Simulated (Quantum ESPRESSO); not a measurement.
# NaHO: deformation potentials from strained cells

Wanted: volume and shear deformation potentials of NaHO, with elastic constants from the same runs. The cell was relaxed beforehand at this level; its volume lies 5.7 % under that of the starting entry.

Method: DFT PBEsol, scalar-relativistic, plane waves, GBRV ultrasoft pseudopotentials, in Quantum ESPRESSO 7.5.

**1. Starting point**

Symmetry: R3m, No. 160, trigonal system. Conventional cell: a = 3.757 Å, b = 3.757 Å, c = 7.393 Å, α = 90.00°, β = 90.00°, γ = 120.00°. Nearest to Na lie 3 H at 2.23 Å and 6 O at 2.38 to 2.63 Å. H has 1 O at 0.98 Å and 3 Na at 2.23 Å nearest. Nearest to O lie 4 H at 0.98 to 2.63 Å and 6 Na at 2.38 to 2.63 Å. Farther neighbours and most contacts between anions are not listed.

**2. Ground state**

The self-consistent density of the unstrained cell, on which its band runs build.

Input file scf.in:

```
&CONTROL
  calculation = 'scf'
  prefix      = 'x'
  outdir      = './tmp'
  pseudo_dir  = './pseudo'
  tprnfor     = .true.
  tstress     = .true.
/
&SYSTEM
  ibrav       = 0
  nat         = 3
  ntyp        = 3
  ecutwfc     = 45.0
  ecutrho     = 270.0
  occupations = 'fixed'
  nbnd        = 10
/
&ELECTRONS
  conv_thr         = 1.0d-12
  mixing_beta      = 0.7
  electron_maxstep = 100
/
ATOMIC_SPECIES
 Na     22.9898  Na.upf
 H       1.0080  H.upf
 O      15.9990  O.upf
CELL_PARAMETERS angstrom
     1.878585722    1.084601972    2.464247076
    -1.878585722    1.084601972    2.464247076
     0.000000000   -2.169203944    2.464247076
ATOMIC_POSITIONS crystal
 Na     0.017085973   0.017085973   0.017085973
 H      0.614552942   0.614552942   0.614552942
 O      0.481566085   0.481566085   0.481566085
K_POINTS automatic
 9 9 9 0 0 0
```

Started as:

```bash
$ OMP_NUM_THREADS=1 mpirun -n 4 pw.x -nk 4 -in scf.in > scf.out
```

The program printed:

```text
Program PWSCF v.7.5

     This program is part of the open-source Quantum ESPRESSO suite
     for quantum simulation of materials; please cite
         "P. Giannozzi et al., J. Phys.:Condens. Matter 21 395502 (2009);
         "P. Giannozzi et al., J. Phys.:Condens. Matter 29 465901 (2017);
         "P. Giannozzi et al., J. Chem. Phys. 152 154105 (2020);
     in publications or presentations arising from this work. More details at

     Message from routine setup:
[...]
SCF correction compared to forces is large: reduce conv_thr to get better values

     Computing stress (Cartesian axis) and pressure

          total   stress  (Ry/bohr**3)                   (kbar)     P=        0.38
   0.00000253   0.00000000  -0.00000000            0.37        0.00       -0.00
  -0.00000000   0.00000253  -0.00000000           -0.00        0.37       -0.00
   0.00000000   0.00000000   0.00000267            0.00        0.00        0.39

     Writing all to output data dir ./tmp/x.save/ :
     XML data file, charge density, pseudopotentials, collected wavefunctions

   JOB DONE.
[key lines of the parts left out:]
!    total energy              =    -128.67860471 Ry
convergence has been achieved in  11 iterations
```

It took 4.6 s on 4 MPI ranks of Arm Neoverse V2, shared host; peak memory 0.09 GiB.

This step gave:

```
free energy                  : -1750.7616 eV
energy per atom              : -583.5872 eV
volume per atom              : 10.04 Å³
pressure                     : 0.03767 GPa
gap on the ground-state mesh : 3.357 eV
```

At this level the gap is 3.36 eV on the k-mesh of the self-consistent run, which can miss the band edges.

**3. Curvature at the band edges**

Central differences along 13 directions give the curvature at each extremum. Two step lengths are used, which the caption names.

Input file bands.in:

```
&CONTROL
  verbosity = 'high'
  calculation = 'bands'
  prefix      = 'x'
  outdir      = './tmp'
  pseudo_dir  = './pseudo'
/
&SYSTEM
  nbnd = 17
  ibrav       = 0
  nat         = 3
  ntyp        = 3
  ecutwfc     = 45.0
  ecutrho     = 270.0
  occupations = 'fixed'
/
&ELECTRONS
  diago_full_acc = .true.
  diago_thr_init = 1.0d-9
  conv_thr         = 1.0d-12
  mixing_beta      = 0.7
  electron_maxstep = 100
/
ATOMIC_SPECIES
 Na     22.9898  Na.upf
 H       1.0080  H.upf
 O      15.9990  O.upf
CELL_PARAMETERS angstrom
     1.878585722    1.084601972    2.464247076
    -1.878585722    1.084601972    2.464247076
     0.000000000   -2.169203944    2.464247076
ATOMIC_POSITIONS crystal
 Na     0.017085973   0.017085973   0.017085973
 H      0.614552942   0.614552942   0.614552942
 O      0.481566085   0.481566085   0.481566085
K_POINTS crystal
 106
   0.000000000  0.000000000  0.000000000 1
   0.002391890 -0.002391890  0.000000000 1
   0.001380958  0.001380958 -0.002761916 1
   0.003137577  0.003137577  0.003137577 1
   0.002667806 -0.000714837 -0.001952970 1
   0.000714837 -0.002667806  0.001952970 1
   0.003909923  0.000527280  0.002218602 1
  -0.000527280 -0.003909923 -0.002218602 1
      [... 98 more points cut here ...]
```

Started as:

```bash
$ OMP_NUM_THREADS=1 mpirun -n 4 pw.x -nk 4 -in bands.in > bands.out
```

The program printed:

```text
[banner, memory and clock lines left out]
Program PWSCF v.7.5

     Atomic positions and unit cell read from directory:
     ./tmp/x.save/

     Message from routine setup:
     using ibrav=0 with symmetry is DISCOURAGED, use correct ibrav instead

     G-vector sticks info

     bravais-lattice index     =            0
     lattice parameter (alat)  =       6.2039  a.u.
     unit-cell volume          =     203.2982 (a.u.)^3
     number of atoms/cell      =            3
     number of atomic types    =            3
     number of electrons       =        16.00
[...]
k = 0.0042-0.0000 0.0000 (  1047 PWs)   bands (ev):

   -46.9025 -18.9725 -18.9725 -18.9560 -15.1820  -1.3261   1.9086   1.9090
[...]
23.0178

          k = 0.0000 0.0042-0.0000 (  1047 PWs)   bands (ev):

[...]
23.0178

          k =-0.0000-0.0000 0.0042 (  1047 PWs)   bands (ev):

[...]
23.0185

     [... levels at further points cut ...]
          k = 0.0091-0.0091-0.0091 (  1049 PWs)   bands (ev):

   -46.9025 -18.9728 -18.9725 -18.9561 -15.1812  -1.3280   1.9042   1.9088
     5.2741  15.0329  15.0685  15.4932  19.5388  20.5727  20.6011  23.0179
    23.0325

     XML data file, pseudopotentials, collected wavefunctions
```

Run time: 3.5 s. Hardware: 4 MPI ranks; peak memory 0.09 GiB; 14 s of CPU time.

This step gave:

| Property | Result |
| --- | --- |
| gap | 3.357 eV |
| least direct gap at the extrema | 3.357 eV |

Principal masses from central differences at 0.008 and 0.03 1/Å; none where several bands meet, where no mass tensor could be fitted or where the gap at the point is too small for a parabola; 0.04 and 0.08 1/Å away from Γ, extrapolated to zero step, since the plane-wave count jumps with k. Band extrema:

```
      band  point  k1  k2  k3  valleys in the zone  degeneracy  E - E_VBM (eV)  direct gap there (eV)  m1 (m_e)  m2 (m_e)  m3 (m_e)  DOS mass of one valley (m_e)  conductivity mass (m_e)  non-parabolicity (1/eV)
conduction      Γ   0   0   0                    1           1           3.357                  3.357     0.407     0.407     0.476                         0.429                    0.428                        -
   valence      Γ   0   0   0                    1           2               0                  3.357         -         -         -                             -                        -                        -
```

The refined gap is 3.357 eV, within a few meV of the value on the ground-state mesh.

**4. Ground state of the strained cell: uniform, +1 %**

Uniform scaling of the cell gives the volume potentials and the stiffness against it.

The cell differs from the one that the last finished run ended in (a 3.283 → 3.316 Å, b 3.283 → 3.316 Å, c 3.283 → 3.316 Å).

Input file relax.in:

```
&CONTROL
  calculation   = 'relax'
  prefix        = 'x'
  outdir        = './tmp'
  pseudo_dir    = './pseudo'
  tprnfor       = .true.
  tstress       = .true.
  forc_conv_thr = 1.5d-04
  etot_conv_thr = 1.0d-06
  nstep         = 40
/
&SYSTEM
  ibrav       = 0
  nat         = 3
  ntyp        = 3
  ecutwfc     = 45.0
  ecutrho     = 270.0
  occupations = 'fixed'
  nbnd        = 10
/
&ELECTRONS
  conv_thr         = 1.0d-10
  mixing_beta      = 0.7
  electron_maxstep = 100
/
&IONS
/
ATOMIC_SPECIES
 Na     22.9898  Na.upf
 H       1.0080  H.upf
 O      15.9990  O.upf
CELL_PARAMETERS angstrom
     1.897371579    1.095447992    2.488889547
    -1.897371579    1.095447992    2.488889547
     0.000000000   -2.190895984    2.488889547
ATOMIC_POSITIONS crystal
 Na     0.017085973   0.017085973   0.017085973
 H      0.614552942   0.614552942   0.614552942
 O      0.481566085   0.481566085   0.481566085
K_POINTS automatic
 6 6 6 0 0 0
```

Started as:

```bash
$ OMP_NUM_THREADS=1 mpirun -n 4 pw.x -nk 4 -in relax.in > relax.out
```

The program printed:

```text
[banner, memory and clock lines left out]
Program PWSCF v.7.5

     Message from routine setup:
     using ibrav=0 with symmetry is DISCOURAGED, use correct ibrav instead

     G-vector sticks info

     bravais-lattice index     =            0
     lattice parameter (alat)  =       6.2660  a.u.
     unit-cell volume          =     209.4583 (a.u.)^3
     number of atoms/cell      =            3
     number of atomic types    =            3
     number of electrons       =        16.00
[...]
bfgs converged in  14 scf cycles and  13 bfgs steps
     (criteria: energy <  1.0E-06 Ry, force <  1.5E-04 Ry/Bohr)

     End of BFGS Geometry Optimization

     Final energy             =    -128.6784633258 Ry

     File ./tmp/x.bfgs deleted, as requested
Begin final coordinates

ATOMIC_POSITIONS (crystal)
[...]
H                0.6117627905        0.6117627905        0.6117627905
O                0.4800686293        0.4800686293        0.4800686293
End final coordinates

     XML data file, charge density, pseudopotentials, collected wavefunctions
[key lines of the parts left out:]
!    total energy              =    -128.67846333 Ry
convergence has been achieved in   5 iterations
```

Elapsed: 17 s, on 4 MPI ranks; peak memory 0.12 GiB.

Relaxation path:

```
step  energy less that of the first step (eV)  largest force (eV/Å)
   1                                   0.0000                0.4504
   2                                  -0.0002                0.4555
   3                                  -0.0021                0.0284
   4                                  -0.0021                0.0280
   5                                  -0.0021                0.0274
   6                                  -0.0022                0.0266
   7                                  -0.0022                0.0253
   8                                  -0.0023                0.0274
   9                                  -0.0024                0.0278
  10                                  -0.0026                0.0258
  11                                  -0.0027                0.0196
  12                                  -0.0028                0.0070
  13                                  -0.0028                0.0041
  14                                  -0.0028                0.0001
```

The atoms that moved most (Å):

```
atom     dx     dy      dz  length
 Na1  0.000  0.000   0.032   0.032
  H2  0.000  0.000  -0.021   0.021
  O3  0.000  0.000  -0.011   0.011
```

The relaxed structure:

```xyz
3
Lattice="1.8974 1.0954 2.4889 -1.8974 1.0954 2.4889 0.0000 -2.1909 2.4889" Properties=species:S:1:pos:R:3 pbc="T T T"
Na    0.0000    0.0000    0.1596
H     0.0000    0.0000    4.5678
O     0.0000    0.0000    3.5845
```

A gap read on the k-mesh alone can miss the band edges.

The relaxation ends 0.9 meV an atom lower, with a largest force of 6.7e-5 eV/Å.

**5. Strained cell: uniform, +1 %**

The levels at the band extrema in this cell.

Input file bands.in:

```
&CONTROL
  verbosity = 'high'
  calculation   = 'bands'
  prefix        = 'x'
  outdir        = './tmp'
  pseudo_dir    = './pseudo'
/
&SYSTEM
  nbnd = 15
  ibrav       = 0
  nat         = 3
  ntyp        = 3
  ecutwfc     = 45.0
  ecutrho     = 270.0
  occupations = 'fixed'
/
&ELECTRONS
  diago_full_acc = .true.
  diago_thr_init = 1.0d-9
  conv_thr         = 1.0d-10
  mixing_beta      = 0.7
  electron_maxstep = 100
/
ATOMIC_SPECIES
 Na     22.9898  Na.upf
 H       1.0080  H.upf
 O      15.9990  O.upf
CELL_PARAMETERS angstrom
     1.897371579    1.095447992    2.488889547
    -1.897371579    1.095447992    2.488889547
     0.000000000   -2.190895984    2.488889547
ATOMIC_POSITIONS crystal
 Na     0.021373580   0.021373580   0.021373580
 H      0.611762790   0.611762790   0.611762790
 O      0.480068629   0.480068629   0.480068629
K_POINTS crystal
 2
   0.000000000  0.000000000  0.000000000 1
   0.000000000  0.000000000  0.000000000 1
```

Started as:

```bash
$ OMP_NUM_THREADS=1 mpirun -n 4 pw.x -nk 4 -in bands.in > bands.out
```

The program printed:

```text
[banner, memory and clock lines left out]
Program PWSCF v.7.5

     Atomic positions and unit cell read from directory:
     ./tmp/x.save/

     Message from routine setup:
     using ibrav=0 with symmetry is DISCOURAGED, use correct ibrav instead

     Message from routine divide_et_impera:
     suboptimal parallelization: some nodes have no k-points

     G-vector sticks info

     bravais-lattice index     =            0
     lattice parameter (alat)  =       6.2660  a.u.
     unit-cell volume          =     209.4583 (a.u.)^3
     number of atoms/cell      =            3
[...]
Band Structure Calculation
     Davidson diagonalization with overlap

     Computing kpt #:     1  of     1 on this pool

     ethr =  1.00E-09,  avg # of iterations = 21.0

     End of band structure calculation

          k = 0.0000 0.0000 0.0000 (  1085 PWs)   bands (ev):

   -47.1593 -19.2278 -19.2278 -19.2202 -15.3251  -1.5447   1.6987   1.6987
     4.9551  14.7599  14.7599  15.1376  19.0861  20.0181  20.0181

          k = 0.0000 0.0000 0.0000 (  1085 PWs)   bands (ev):

   -47.1593 -19.2278 -19.2278 -19.2202 -15.3251  -1.5447   1.6987   1.6987
     4.9551  14.7599  14.7599  15.1376  19.0861  20.0181  20.0181

     XML data file, pseudopotentials, collected wavefunctions
```

Wall time 0.99 s (4 MPI ranks); peak memory 0.12 GiB; 3.6 s of CPU time.

From the highest filled level of the list; bands 1 to 8 are filled. Levels at the listed points:

```
k1  k2  k3  band 6 (eV)  band 7 (eV)  band 8 (eV)  band 9 (eV)  band 10 (eV)  band 11 (eV)
 0   0   0       -3.243            0            0        3.256         13.06         13.06
 0   0   0       -3.243            0            0        3.256         13.06         13.06
```

**6. Ground state of the strained cell: uniform, -1 %**

The same strain reversed: the difference of the two runs gives the linear term.

The cell differs from the one that the last finished run ended in (a 3.316 → 3.250 Å, b 3.316 → 3.250 Å, c 3.316 → 3.250 Å).

relax.in, as its differences from that of step 4:

```diff
@@ -32,5 +32,5 @@
 CELL_PARAMETERS angstrom
-     1.897371579    1.095447992    2.488889547
-    -1.897371579    1.095447992    2.488889547
-     0.000000000   -2.190895984    2.488889547
+     1.859799864    1.073755952    2.439604605
+    -1.859799864    1.073755952    2.439604605
+     0.000000000   -2.147511905    2.439604605
 ATOMIC_POSITIONS crystal
```

Started as:

```bash
$ OMP_NUM_THREADS=1 mpirun -n 4 pw.x -nk 4 -in relax.in > relax.out
```

The program printed:

```text
[banner, memory and clock lines left out]
Program PWSCF v.7.5

     Message from routine setup:
     using ibrav=0 with symmetry is DISCOURAGED, use correct ibrav instead

     G-vector sticks info

     bravais-lattice index     =            0
     lattice parameter (alat)  =       6.1419  a.u.
     unit-cell volume          =     197.2600 (a.u.)^3
     number of atoms/cell      =            3
     number of atomic types    =            3
     number of electrons       =        16.00
[...]
bfgs converged in  12 scf cycles and  10 bfgs steps
     (criteria: energy <  1.0E-06 Ry, force <  1.5E-04 Ry/Bohr)

     End of BFGS Geometry Optimization

     Final energy             =    -128.6783223996 Ry

     File ./tmp/x.bfgs deleted, as requested
Begin final coordinates

ATOMIC_POSITIONS (crystal)
[...]
H                0.6169966983        0.6169966983        0.6169966983
O                0.4826948637        0.4826948637        0.4826948637
End final coordinates

     XML data file, charge density, pseudopotentials, collected wavefunctions
[key lines of the parts left out:]
!    total energy              =    -128.67832240 Ry
convergence has been achieved in   6 iterations
```

The job ended after 14 s (4 MPI ranks; peak memory 0.12 GiB).

The steps of the relaxation:

```
step  energy less that of the first step (eV)  largest force (eV/Å)
   1                                   0.0000                0.4843
   2                                   0.0003                0.4961
   3                                  -0.0022                0.0336
   4                                  -0.0022                0.0327
   5                                  -0.0022                0.0317
   6                                  -0.0023                0.0302
   7                                  -0.0024                0.0280
   8                                  -0.0025                0.0247
   9                                  -0.0026                0.0198
  10                                  -0.0027                0.0123
  11                                  -0.0028                0.0010
  12                                  -0.0028                0.0001
```

The atoms that moved most (Å):

```
atom     dx     dy      dz  length
 Na1  0.000  0.000  -0.026   0.026
  H2  0.000  0.000   0.018   0.018
  O3  0.000  0.000   0.008   0.008
```

Final coordinates:

```cif
data_structure
_symmetry_space_group_name_H-M 'P 1'
_symmetry_Int_Tables_number 1
_cell_length_a 3.2502
_cell_length_b 3.2502
_cell_length_c 3.2502
_cell_angle_alpha 69.810
_cell_angle_beta 69.810
_cell_angle_gamma 69.810
_cell_volume 29.23
loop_
_atom_site_label
_atom_site_type_symbol
_atom_site_fract_x
_atom_site_fract_y
_atom_site_fract_z
_atom_site_occupancy
Na1 Na 0.01351 0.01351 0.01351 1
H2 H 0.61700 0.61700 0.61700 1
O3 O 0.48269 0.48269 0.48269 1
```

The relaxation ends 0.9 meV an atom lower, with a largest force of 1.1e-4 eV/Å.

**7. Strained cell: uniform, -1 %**

bands.in, as its differences from that of step 5:

```diff
@@ -28,9 +28,9 @@
 CELL_PARAMETERS angstrom
-     1.897371579    1.095447992    2.488889547
-    -1.897371579    1.095447992    2.488889547
-     0.000000000   -2.190895984    2.488889547
+     1.859799864    1.073755952    2.439604605
+    -1.859799864    1.073755952    2.439604605
+     0.000000000   -2.147511905    2.439604605
 ATOMIC_POSITIONS crystal
- Na     0.021373580   0.021373580   0.021373580
- H      0.611762790   0.611762790   0.611762790
- O      0.480068629   0.480068629   0.480068629
+ Na     0.013513438   0.013513438   0.013513438
+ H      0.616996698   0.616996698   0.616996698
+ O      0.482694864   0.482694864   0.482694864
 K_POINTS crystal
```

Started as:

```bash
$ OMP_NUM_THREADS=1 mpirun -n 4 pw.x -nk 4 -in bands.in > bands.out
```

The program printed:

```text
[banner, memory and clock lines left out]
Program PWSCF v.7.5

     Atomic positions and unit cell read from directory:
     ./tmp/x.save/

     Message from routine setup:
     using ibrav=0 with symmetry is DISCOURAGED, use correct ibrav instead

     Message from routine divide_et_impera:
     suboptimal parallelization: some nodes have no k-points

     G-vector sticks info

     bravais-lattice index     =            0
     lattice parameter (alat)  =       6.1419  a.u.
     unit-cell volume          =     197.2600 (a.u.)^3
     number of atoms/cell      =            3
[...]
Band Structure Calculation
     Davidson diagonalization with overlap

     Computing kpt #:     1  of     1 on this pool

     ethr =  1.00E-09,  avg # of iterations = 21.0

     End of band structure calculation

          k = 0.0000 0.0000 0.0000 (  1011 PWs)   bands (ev):

   -46.6334 -18.7045 -18.7045 -18.6800 -15.0318  -1.0955   2.1292   2.1292
     5.5937  15.3874  15.3874  15.8248  19.9966  21.1629  21.1629

          k = 0.0000 0.0000 0.0000 (  1011 PWs)   bands (ev):

   -46.6334 -18.7045 -18.7045 -18.6800 -15.0318  -1.0955   2.1292   2.1292
     5.5937  15.3874  15.3874  15.8248  19.9966  21.1629  21.1629

     XML data file, pseudopotentials, collected wavefunctions
```

Elapsed: 0.99 s, on 4 MPI ranks; peak memory 0.12 GiB; 3.6 s of CPU time.

From the highest filled level of the list; bands 1 to 8 are filled. Levels at the listed points:

```
k1  k2  k3  band 6 (eV)  band 7 (eV)  band 8 (eV)  band 9 (eV)  band 10 (eV)  band 11 (eV)
 0   0   0       -3.225            0            0        3.465         13.26         13.26
 0   0   0       -3.225            0            0        3.465         13.26         13.26
```

(Continued in part 2 of 3.)

[Launcher and loader lines and one remark on files are left out of these logs.]

[Logs are printed without paths, hosts, clocks, repeated set-up lines and the standing remarks that a program may print on its own settings, such as how far it seeks lower states.]

[Hosts, paths, dates, database ids (printed as entryN), source tags and the programs' standing remarks are cut or masked in the printed files.]
